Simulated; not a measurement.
**ZnO (P6_3mc): Ga_Zn, q = −1**

One charge state (−1) of a substitutional impurity in ZnO (P6_3mc), run in a cell of 72 host atoms with 1 Zn taken out and 1 Ga put in.

Main program and level: unnamed code; plane-wave PAW DFT, r2SCAN; relaxation and single points of a defect supercell at fixed charge in a uniform background.

## Step 1: The starting structure

The cell holds 72 atoms: 35 Zn, 36 O and 1 Ga. Its edges and angles: a = 9.705 Å, b = 9.705 Å, c = 10.424 Å, α = 90.0°, β = 90.0°, γ = 120.0°. It derives from ZnO (space group P6_3mc). Nearest the centre at fractional (0.444, 0.556, 0.500): Ga38 at 0.00 Å, O11 at 1.97 Å, O43 at 1.97 Å, O35 at 1.97 Å, O40 at 1.98 Å, Zn9 at 3.21 Å, Zn41 at 3.21 Å, Zn13 at 3.21 Å. The cell carries charge −1.

Known beforehand: the electronic dielectric constant, (5.30, 5.30, 5.34), and the static one, (10.07, 10.07, 10.93), from a response run on this crystal (DFPT, PBEsol) at that run's own cell.

The cell's shortest repeat is 9.7 Å.

The total moment is held at 2 μB.

## Step 2: Geometry, r2SCAN

Each atom starts 0.05 Å or so off its site in a random direction: a symmetric start keeps its symmetry, and would miss off-centre moves and Jahn–Teller distortions. Forces are taken at one point at (¼, ¼, ¼). The cell holds 1 electron more than the neutral one, with a uniform background that keeps it neutral on the whole. The moment is locked at 2 μB to get this spin state; other moments, where tried, are runs of their own.

Input file qm1_M2.relax/input.yaml:

```yaml
crystal:
  lattice:
    - [9.70468648, 0.0, 0.0]
    - [-4.85234324, 8.40450503, 0.0]
    - [0.0, 0.0, 10.424417]
  atoms:
    - { symbol: Zn, position: [0.22222222, 0.11111111, 0.25020876] }
    - { symbol: Zn, position: [0.11111111, 0.22222222, 0.00020876] }
    - { symbol: O, position: [0.22222222, 0.11111111, 0.43994624] }
    - { symbol: O, position: [0.11111111, 0.22222222, 0.18994624] }
    - { symbol: Zn, position: [0.22222222, 0.11111111, 0.75020876] }
    - { symbol: Zn, position: [0.11111111, 0.22222222, 0.50020876] }
    - { symbol: O, position: [0.22222222, 0.11111111, 0.93994624] }
    - { symbol: O, position: [0.11111111, 0.22222222, 0.68994624] }
    - { symbol: Zn, position: [0.22222222, 0.44444444, 0.25020876] }
    - { symbol: Zn, position: [0.11111111, 0.55555556, 0.00020876] }
    - { symbol: O, position: [0.22222222, 0.44444444, 0.43994624] }
    - { symbol: O, position: [0.11111111, 0.55555556, 0.18994624] }
    - { symbol: Zn, position: [0.22222222, 0.44444444, 0.75020876] }
    - { symbol: Zn, position: [0.11111111, 0.55555556, 0.50020876] }
    - { symbol: O, position: [0.22222222, 0.44444444, 0.93994624] }
    - { symbol: O, position: [0.11111111, 0.55555556, 0.68994624] }
    - { symbol: Zn, position: [0.22222222, 0.77777778, 0.25020876] }
    - { symbol: Zn, position: [0.11111111, 0.88888889, 0.00020876] }
    - { symbol: O, position: [0.22222222, 0.77777778, 0.43994624] }
    - { symbol: O, position: [0.11111111, 0.88888889, 0.18994624] }
    - { symbol: Zn, position: [0.22222222, 0.77777778, 0.75020876] }
    - { symbol: Zn, position: [0.11111111, 0.88888889, 0.50020876] }
    - { symbol: O, position: [0.22222222, 0.77777778, 0.93994624] }
    - { symbol: O, position: [0.11111111, 0.88888889, 0.68994624] }
    - { symbol: Zn, position: [0.55555556, 0.11111111, 0.25020876] }
    - { symbol: Zn, position: [0.44444444, 0.22222222, 0.00020876] }
    - { symbol: O, position: [0.55555556, 0.11111111, 0.43994624] }
    - { symbol: O, position: [0.44444444, 0.22222222, 0.18994624] }
    - { symbol: Zn, position: [0.55555556, 0.11111111, 0.75020876] }
    - { symbol: Zn, position: [0.44444444, 0.22222222, 0.50020876] }
    - { symbol: O, position: [0.55555556, 0.11111111, 0.93994624] }
    - { symbol: O, position: [0.44444444, 0.22222222, 0.68994624] }
    - { symbol: Zn, position: [0.55555556, 0.44444444, 0.25020876] }
    - { symbol: Zn, position: [0.44444444, 0.55555556, 0.00020876] }
    - { symbol: O, position: [0.55555556, 0.44444444, 0.43994624] }
    - { symbol: O, position: [0.44444444, 0.55555556, 0.18994624] }
    - { symbol: Zn, position: [0.55555556, 0.44444444, 0.75020876] }
    - { symbol: Ga, position: [0.44444444, 0.55555556, 0.50020876] }
    - { symbol: O, position: [0.55555556, 0.44444444, 0.93994624] }
    - { symbol: O, position: [0.44444444, 0.55555556, 0.68994624] }
    - { symbol: Zn, position: [0.55555556, 0.77777778, 0.25020876] }
    - { symbol: Zn, position: [0.44444444, 0.88888889, 0.00020876] }
    - { symbol: O, position: [0.55555556, 0.77777778, 0.43994624] }
    - { symbol: O, position: [0.44444444, 0.88888889, 0.18994624] }
    - { symbol: Zn, position: [0.55555556, 0.77777778, 0.75020876] }
    - { symbol: Zn, position: [0.44444444, 0.88888889, 0.50020876] }
    - { symbol: O, position: [0.55555556, 0.77777778, 0.93994624] }
    - { symbol: O, position: [0.44444444, 0.88888889, 0.68994624] }
    - { symbol: Zn, position: [0.88888889, 0.11111111, 0.25020876] }
    - { symbol: Zn, position: [0.77777778, 0.22222222, 0.00020876] }
    - { symbol: O, position: [0.88888889, 0.11111111, 0.43994624] }
    - { symbol: O, position: [0.77777778, 0.22222222, 0.18994624] }
    - { symbol: Zn, position: [0.88888889, 0.11111111, 0.75020876] }
    - { symbol: Zn, position: [0.77777778, 0.22222222, 0.50020876] }
    - { symbol: O, position: [0.88888889, 0.11111111, 0.93994624] }
    - { symbol: O, position: [0.77777778, 0.22222222, 0.68994624] }
    - { symbol: Zn, position: [0.88888889, 0.44444444, 0.25020876] }
    - { symbol: Zn, position: [0.77777778, 0.55555556, 0.00020876] }
    - { symbol: O, position: [0.88888889, 0.44444444, 0.43994624] }
    - { symbol: O, position: [0.77777778, 0.55555556, 0.18994624] }
    - { symbol: Zn, position: [0.88888889, 0.44444444, 0.75020876] }
    - { symbol: Zn, position: [0.77777778, 0.55555556, 0.50020876] }
    - { symbol: O, position: [0.88888889, 0.44444444, 0.93994624] }
    - { symbol: O, position: [0.77777778, 0.55555556, 0.68994624] }
    - { symbol: Zn, position: [0.88888889, 0.77777778, 0.25020876] }
    - { symbol: Zn, position: [0.77777778, 0.88888889, 0.00020876] }
    - { symbol: O, position: [0.88888889, 0.77777778, 0.43994624] }
    - { symbol: O, position: [0.77777778, 0.88888889, 0.18994624] }
    - { symbol: Zn, position: [0.88888889, 0.77777778, 0.75020876] }
    - { symbol: Zn, position: [0.77777778, 0.88888889, 0.50020876] }
    - { symbol: O, position: [0.88888889, 0.77777778, 0.93994624] }
    - { symbol: O, position: [0.77777778, 0.88888889, 0.68994624] }
  host:
    repeats: [3, 3, 2]
    atoms:
      - { symbol: Zn, position: [0.66666667, 0.33333333, 0.50041752] }
      - { symbol: Zn, position: [0.33333333, 0.66666667, 0.00041752] }
      - { symbol: O, position: [0.66666667, 0.33333333, 0.87989248] }
      - { symbol: O, position: [0.33333333, 0.66666667, 0.37989248] }
total_charge: -1
basis:
  ecutwfc: 500
  xc_grid: 2
hamiltonian:
  xc: r2scan
  pseudopotentials: { kind: paw, paw: { folder: soft_1 } }
kpoints:
  mp_grid: { grid: [1, 1, 1], shift: [0.25, 0.25, 0.25] }
magnetization:
  spin_polarized: true
  initial_magnetization: 2
  spin_locking: { lock_magnetization: hard }
scf:
  occupations: { method: fixed }
  max_iter: 80
output:
  forces: true
  charged_corrections:
    epsilon: [5.3, 5.3, 5.34]
    static_epsilon: [10.07, 10.07, 10.93]
    defect_position: [0.444444, 0.555556, 0.500209]
relax:
  f_tol: 0.02
  max_steps: 80
  random_displacement: { amplitude: 0.05, seed: 9674 }
checkpoint:
  write: "../qm1_M2.relax.run"
  compress: false
  write_wavefunctions: true
  write_every: 100000
```

On the command line:

```sh
> dft run input.yaml --threads 4 --pin off --max-ram 15073MiB --backend cpu --events-out ev --progress --plain --runs-dir out
```

Numbers of over 12 decimals in the logs are rounded to 6 here.

Output:

```text
[... repeated set-up lines and file paths are left out, and long positions are rounded to six places ...]
Warning: This run holds its total moment fixed (magnetization.spin_locking.lock_magnetization: hard) and mixes its density by anderson or broyden (scf.mixing.algorithm, typed or taken by auto). [...]
Engine: dft, aarch64-unknown-linux-gnu
Pseudopotentials: kind: paw
Pseudopotential: Zn, paw, valence charge 12, recommended cutoff 500 eV (meta_gga), soft_1/Zn.paw
Pseudopotential: O, paw, valence charge 6, recommended cutoff 500 eV (meta_gga), soft_1/O.paw
Pseudopotential: Ga, paw, valence charge 13, recommended cutoff 500 eV (meta_gga), soft_1/Ga.paw
Functional definition: r2SCAN
  parameter k0 = 0.174
  parameter k1 = 0.065
  parameter a1 = 4.9479
  exchange = r2scan_x(k0 = k0, k1 = k1, a1 = a1)
  correlation = r2scan_c
Crystal: 72 atoms, lattice volume = 850.248 Å³
Basis set: ecut = 500 eV, 21561 PW (Γ), exchange–correlation on 144×144×160 points (8 copies of the dense FFT grid, shifted against one another)
Bands: 398, of which v1, the nominal top of the filled ones, is band 325 counted from 1 (324 counted from 0)
Symmetry: 1 space group operations
k-points: 1
Non-local potential: Zn, projectors of the file, l = 0: 2, l = 1: 2, l = 2: 3, l = 3: 1
Non-local potential: O, projectors of the file, l = 0: 2, l = 1: 2, l = 2: 1
Non-local potential: Ga, projectors of the file, l = 0: 2, l = 1: 2, l = 2: 3, l = 3: 1
PAW form: soft (Blöchl's): semilocal exchange-correlation on the pseudo side does not see the compensation charge
PAW frozen core: Zn, regenerated for the run's functional (the file was generated under x = pbe(κ = 0.804, μ = 0.219515), c = pbe(β = 0.066725))
PAW frozen core: O, regenerated for the run's functional (the file was generated under x = pbe(κ = 0.804, μ = 0.219515), c = pbe(β = 0.066725))
PAW frozen core: Ga, regenerated for the run's functional (the file was generated under x = pbe(κ = 0.804, μ = 0.219515), c = pbe(β = 0.066725))
PAW one-centre angular grid: Zn, 590 points (default); XC on 160 Gauss nodes
PAW one-centre angular grid: O, 302 points (default); XC on 160 Gauss nodes
PAW one-centre angular grid: Ga, 590 points (default); XC on 160 Gauss nodes
Initial density: superposition of atomic densities (chi_scale 0.1, normalization cell, long waves kept (reshape's long-wave potential 0.10 eV rms))
Starting moments: Σ|m| = 2 μB on 72 of 72 sites
Initial wavefunctions: pseudopotential atomic-orbital guess
Functional: x = r2scan, c = r2scan; τ floored in thin density (d = 2e-4 eV/Å³)
SCF iter   1: F=—  HF=-140685.187457 eV  |F-HF|=—  |Δ(HF+E_count)|=         —  Δρ=6.08e-2 (↑5.57e-2 ↓6.08e-2)  dr2=6.02e1  dr2_τ=3.88e-1  dr2_m=6.40e-2  M=2.000 μB ∫|m|=2.011 μB  β_m=1.20  ethr=3.10e-3  ⟨swp⟩=5.0  Hψ=2904  notcnv=0  defer=140
preconditioner: auto → Resta (q_TF=auto, 2.609 Å⁻¹)  ε∞=5.7  [insulator: Δε(μ)=0.173 eV  Ē_g=14.989 eV  n_scr=242 (ndim 8)  ℏωp=32.5 eV  f_vac=0.000  ε∞_Penn≈5.7]
spin=Collinear: Resta preconditioning applied to the charge; magnetization (m = ρ↑ − ρ↓) channel mixes plain (no charge-response kernel on spin).
SCF iter   2: F=—  HF=-140672.822684 eV  |F-HF|=—  |Δ(HF+E_count)|=    1.24e1  Δρ=3.13e-2 (↑3.13e-2 ↓3.08e-2)  dr2=1.93e1  dr2_τ=8.31e-2  dr2_m=1.94e-3  M=2.000 μB ∫|m|=2.064 μB  β_m=1.20  ethr=3.10e-3  ⟨swp⟩=2.0  Hψ=1445  notcnv=0  defer=139  κ⁻¹=1.0e0(r=1)
SCF iter   3: F=—  HF=-140670.897697 eV  |F-HF|=—  |Δ(HF+E_count)|=    1.92e0  Δρ=8.86e-3 (↑8.58e-3 ↓8.86e-3)  dr2=2.36e0  dr2_τ=1.44e-2  dr2_m=3.73e-3  M=2.000 μB ∫|m|=2.126 μB  β_m=1.20  ethr=2.97e-3  ⟨swp⟩=2.0  Hψ=1201  notcnv=0  defer=140  κ⁻¹=1.9e-2(r=2)
SCF iter   4: F=—  HF=-140670.513552 eV  |F-HF|=—  |Δ(HF+E_count)|=   3.84e-1  Δρ=4.41e-3 (↑4.05e-3 ↓4.41e-3)  dr2=4.34e-1  dr2_τ=5.47e-3  dr2_m=4.87e-3  M=2.000 μB ∫|m|=2.126 μB  β_m=1.20  ethr=3.63e-4  ⟨swp⟩=2.0  Hψ=1374  notcnv=0  defer=142  κ⁻¹=9.5e-3(r=3)
SCF iter   5: F=—  HF=-140670.802258 eV  |F-HF|=—  |Δ(HF+E_count)|=   2.89e-1  Δρ=3.46e-3 (↑3.46e-3 ↓3.22e-3)  dr2=1.62e-1  dr2_τ=1.33e-3  dr2_m=2.96e-4  M=2.000 μB ∫|m|=2.129 μB  β_m=1.20  ethr=6.68e-5  ⟨swp⟩=2.0  Hψ=1272  notcnv=0  defer=142  κ⁻¹=9.5e-4(r=4)
SCF iter   6: F=—  HF=-140670.891747 eV  |F-HF|=—  |Δ(HF+E_count)|=   8.95e-2  Δρ=1.49e-3 (↑1.07e-3 ↓1.49e-3)  dr2=3.16e-2  dr2_τ=2.48e-4  dr2_m=6.06e-4  M=2.000 μB ∫|m|=2.128 μB  β_m=1.20  ethr=2.50e-5  ⟨swp⟩=2.0  Hψ=1237  notcnv=0  defer=142  κ⁻¹=5.1e-4(r=5)
SCF iter   7: F=—  HF=-140670.876597 eV  |F-HF|=—  |Δ(HF+E_count)|=   1.51e-2  Δρ=4.56e-4 (↑4.56e-4 ↓4.49e-4)  dr2=4.07e-3  dr2_τ=3.93e-5  dr2_m=1.73e-5  M=2.000 μB ∫|m|=2.126 μB  β_m=1.20  ethr=4.85e-6  ⟨swp⟩=2.5  Hψ=1353  notcnv=0  defer=142  κ⁻¹=5.5e-5(r=6)
SCF iter   8: F=—  HF=-140670.879151 eV  |F-HF|=—  |Δ(HF+E_count)|=   2.55e-3  Δρ=3.01e-4 (↑3.01e-4 ↓2.97e-4)  dr2=9.30e-4  dr2_τ=1.20e-5  dr2_m=1.20e-6  M=2.000 μB ∫|m|=2.126 μB  β_m=1.20  ethr=6.27e-7  ⟨swp⟩=2.0  Hψ=1259  notcnv=0  defer=142  κ⁻¹=8.3e-6(r=7)
SCF iter   9: F=—  HF=-140670.885470 eV  |F-HF|=—  |Δ(HF+E_count)|=   6.32e-3  Δρ=2.78e-4 (↑2.78e-4 ↓2.70e-4)  dr2=1.06e-3  dr2_τ=3.38e-6  dr2_m=1.11e-6  M=2.000 μB ∫|m|=2.126 μB  β_m=1.20  ethr=1.43e-7  ⟨swp⟩=2.0  Hψ=1314  notcnv=0  defer=142  κ⁻¹=2.1e-6(r=8)
[...]
relax step   6: F+E_penalty+E_count = -140672.25042817 eV  Δ(F+E_penalty+E_count) = -9.760e-4 eV  max|allowed force component| = 1.000e-2 eV/Å  Δτ_max = 0.0055 Å  (9 SCF iters, accepted)
NSCF: frozen V_eff on 1 k-points
the band table was solved once a step of the walk had ended and its energy, with any forces and stress, was formed, with the checks that follow a solve (2965 applications of the Hamiltonian). They found nothing against the state; [...]
iter 1 solved again at ethr=2.69e-12 eV; its pass at ethr=3.10e-3 eV (dr2=1.75e-8 eV) is discarded
SCF iter   1: F=—  HF=-140672.250428 eV  |F-HF|=—  |Δ(HF+E_count)|=         —  Δρ=9.32e-7 (↑9.32e-7 ↓8.70e-7)  dr2=1.74e-8  dr2_τ=9.39e-11  dr2_m=2.08e-10  M=2.000 μB ∫|m|=2.097 μB  β_m=1.20  ethr=2.69e-12  ⟨swp⟩=2.5  Hψ=2805  notcnv=0
SCF iter   2: F=-140672.250428 eV  HF=-140672.250428 eV  |F-HF|=4.10e-9  |Δ(HF+E_count)|=   6.34e-9  Δρ=6.80e-7 (↑6.80e-7 ↓6.66e-7)  dr2=1.12e-8  dr2_τ=4.50e-11  dr2_m=8.93e-12  M=2.000 μB ∫|m|=2.097 μB  ethr=2.68e-12  ⟨swp⟩=2.0  Hψ=1454  notcnv=0
SCF 7 converged in 2 iterations: F = -140672.250428 eV  dr2 = 1.12e-8
NSCF: frozen V_eff on 1 k-points
the band table was solved once a step of the walk had ended and its energy, with any forces and stress, was formed, with the checks that follow a solve (2235 applications of the Hamiltonian). They found nothing against the state; [...]
SCF converged after 2 iterations
Stability not checked: this state was not tested for a lower state beside it, because the mixer in use, unlike msr1, does not test its closes by its own steps (another_mixer; see scf.mixing.algorithm and scf.lower_state_search)
Magnetization: 2.0000 μB (326.0000 up, 324.0000 down)
Absolute magnetization: 2.1145 μB (∫|ρ↑−ρ↓|, with the PAW one-centre terms)
Spin contamination: 0.0007 ħ² per cell (⟨S²⟩ above its minimum at these occupations)
Per-site moments (μB) at R_I (Å): [(0.00305881, 0.811101), (0.00437266, 0.811636), (0.022646, 0.807156), [... 69 left out ...]
Free energy (F): -140672.250428 eV
Harris-Foulkes:  -140672.250428 eV  (|F-HF|=4.10e-9)
Internal energy: -140672.250428 eV  (E = F + TS)
E sigma→0 (E₀):  -140672.250428 eV
Fermi energy:    9.883737 (↑ 10.246811, ↓ 6.761150) eV
--- Per-component energies (eV) ---
  E_band       = 792.898358
  E_kinetic    = 11324.848465
  E_local      = -79413.652232  (includes V_loc(G=0)·N_el)
  E_nonlocal   = 30896.548935
  E_hartree    = 30314.618169
  E_xc         = -5043.545101
  E_vxc        = -5508.202050  (∫ρ·V_xc dr)
  E_paw        = -75101.030208  (= ΣΔE_a)
  E_vpaw       = -17460.297221  (= ΣTr[D̂ρ^β])
  E_aug_tail   = 0.011883  (compensation charges beyond the density's cutoff)
  E_vtau       = 324.404728  (kinetic-family band-sum trace: ∫τ·v_τ [+ j·A + Jᵃ·Aᵃ] dr)
  E_ewald      = -53641.855803
  E_core_change = -8.194536  (= ΣΔE_core)
  E_smearing   = -0.000000  (= −TS)
  E_closure    = -0.000000  (closes the sum)
  E_deformation_potential = -14.207622  (in the stress; not in F)
  Σ components = -140672.250428   (vs F -140672.250428, Δ=0.00e0)
--- Forces (eV/Å), atoms counted from 1 ---
  atom   1  Zn    -0.00092480    -0.00128472     0.00211643
  atom   2  Zn     0.00303469    -0.00214744     0.00043124
  [... 6 atoms left out ...]
  atom   9  Zn     0.01001356    -0.00033133     0.00200593
  [... 1 atom left out ...]
  atom  11  O     -0.00729641     0.00066350    -0.00127983
  [... 1 atom left out ...]
  atom  13  Zn     0.00004437    -0.00222475     0.00186920
  [... 19 atoms left out ...]
  atom  33  Zn    -0.00640424     0.00535454     0.00718153
  [... 1 atom left out ...]
  atom  35  O      0.00492153    -0.00224753    -0.00616202
  [... 2 atoms left out ...]
  atom  38  Ga     0.00185069    -0.00191518     0.00253625
  [... 1 atom left out ...]
  atom  40  O     -0.00643400     0.00430574     0.00489785
  atom  41  Zn     0.00367566    -0.00841407     0.00318960
  [... 1 atom left out ...]
  atom  43  O     -0.00344701     0.00471330    -0.00338631
  [... 1 atom left out ...]
  atom  45  Zn     0.00367173     0.00012079    -0.00040147
  [... 27 atoms left out ...]
  max |Σ_I F_I| component: 7.12e-3 eV/Å
--- Charged-cell corrections in eV (Makov–Payne, q = -1.000 e, ε = [10.070, 10.070, 10.930]) ---
  F (periodic)     = -140672.250428  (uncorrected; the corrections below are reported, never added to it)
  E_corr1          = +0.209311  (monopole, q²α_M/2ε̄L, of the cell on which ε is isotropic)
  F Makov-Payne    = -140672.041117  (F + E_corr1; no measured alignment; for a localised charge, not one spread in a band: unchecked)
  no potential alignment in this run, which stands beside a crystal: run the host's input off dft write-host-input, and read the two finished runs by dft place-levels (neither reads a slab, a wire or a sheet, whose cell leaves a vacuum)
--- Band table (eV) ---
  k-point 0 ↑: bands = ["-12.5241", "-12.2056", "-12.1884", "-12.1622", [... 390 left out ...] "17.6940", "17.7971", "17.8201", "17.9362"]
  k-point 0 ↓: bands = ["-12.4594", "-12.1454", "-12.1269", "-12.1029", [... 390 left out ...] "17.7622", "17.8558", "17.8758", "18.0082"]
--- Relaxed structure (6 steps of the walk, 5 accepted, 0 SCFs on fresh bases) ---
  F+E_penalty+E_count = -140672.25042817 eV   max|allowed force component| = 1.000e-2 eV/Å
  atoms:
    - { symbol: Zn, position: [0.221209, 0.110055, 0.250021] }
    - { symbol: Zn, position: [0.110066, 0.220922, -0.000352] }
    [... 6 atoms left out ...]
    - { symbol: Zn, position: [0.220701, 0.442702, 0.248028] }
    [... 1 atom left out ...]
    - { symbol: O, position: [0.232232, 0.449147, 0.442627] }
    [... 1 atom left out ...]
    - { symbol: Zn, position: [0.219319, 0.442206, 0.750526] }
    [... 19 atoms left out ...]
    - { symbol: Zn, position: [0.554951, 0.443583, 0.248241] }
    [... 1 atom left out ...]
    - { symbol: O, position: [0.550599, 0.448529, 0.443144] }
    [... 2 atoms left out ...]
    - { symbol: Ga, position: [0.443850, 0.554380, 0.500331] }
    [... 1 atom left out ...]
    - { symbol: O, position: [0.444055, 0.554261, 0.680962] }
    - { symbol: Zn, position: [0.555210, 0.777148, 0.247661] }
    [... 1 atom left out ...]
    - { symbol: O, position: [0.549132, 0.765900, 0.442344] }
    [... 1 atom left out ...]
    - { symbol: Zn, position: [0.556250, 0.779050, 0.750887] }
    [... 27 atoms left out ...]
```

Run time: 7.4 min. Hardware: 4 threads of Arm Neoverse V2, shared host; peak memory 5.1 GiB.

The steps of the relaxation:

| step | energy less that of the first step (eV) | largest force component (eV/Å) |
| --- | --- | --- |
| 1 | 0.0000 | 1.3757 |
| 2 | -0.7600 | 1.1120 |
| 3 | -1.3376 | 0.4459 |
| 4 | -1.2911 | 0.7748 |
| 5 | -1.3640 | 0.0464 |
| 6 | -1.3649 | 0.0100 |

Relaxation step 4 was tried and not accepted.

The atoms that moved most (Å, from the sites as typed, ahead of the random displacement, the mean shift of all atoms taken out):

| atom | dx | dy | dz | length |
| --- | --- | --- | --- | --- |
| O40 | 0.003 | -0.004 | -0.097 | 0.098 |
| O43 | -0.004 | -0.093 | 0.021 | 0.095 |
| O11 | 0.075 | 0.046 | 0.024 | 0.091 |
| O35 | -0.067 | 0.041 | 0.030 | 0.084 |
| Zn41 | 0.000 | 0.002 | -0.030 | 0.030 |
| Zn9 | -0.006 | -0.008 | -0.026 | 0.028 |
| Zn62 | 0.012 | 0.017 | 0.015 | 0.026 |
| Zn33 | -0.001 | 0.000 | -0.024 | 0.024 |

The largest force component ends at 0.0100 eV/Å, within the tolerance of 0.02 eV/Å. The energy fell by 1.36 eV, counted from the randomly displaced start.

Neighbours of Ga38 at the end:

| atom | distance (Å) |
| --- | --- |
| O11 | 1.878 |
| O43 | 1.878 |
| O40 | 1.883 |
| O35 | 1.884 |
| Zn13 | 3.219 |
| Zn33 | 3.222 |
| Zn45 | 3.223 |
| Zn37 | 3.228 |
| Zn9 | 3.230 |
| O36 | 3.231 |
| Zn41 | 3.232 |
| Zn30 | 3.242 |
| Zn62 | 3.246 |
| Zn14 | 3.251 |
| Zn46 | 3.251 |
| Zn70 | 3.252 |

(Continued in part 2 of 2.)

[Logs are printed without paths, hosts, clocks, repeated set-up lines and the standing remarks that a program may print on its own settings, such as how far it seeks lower states.]

[Hosts, paths, dates, database ids (printed as entryN), source tags and the programs' standing remarks are cut or masked in the printed files.]

[A defect's name tells the site on which it was built; relaxed atoms can leave that site.]

[For some hosts the program warned that the k-mesh of the response run may be too coarse for force constants and the static dielectric constant; such warnings are not shown here.]
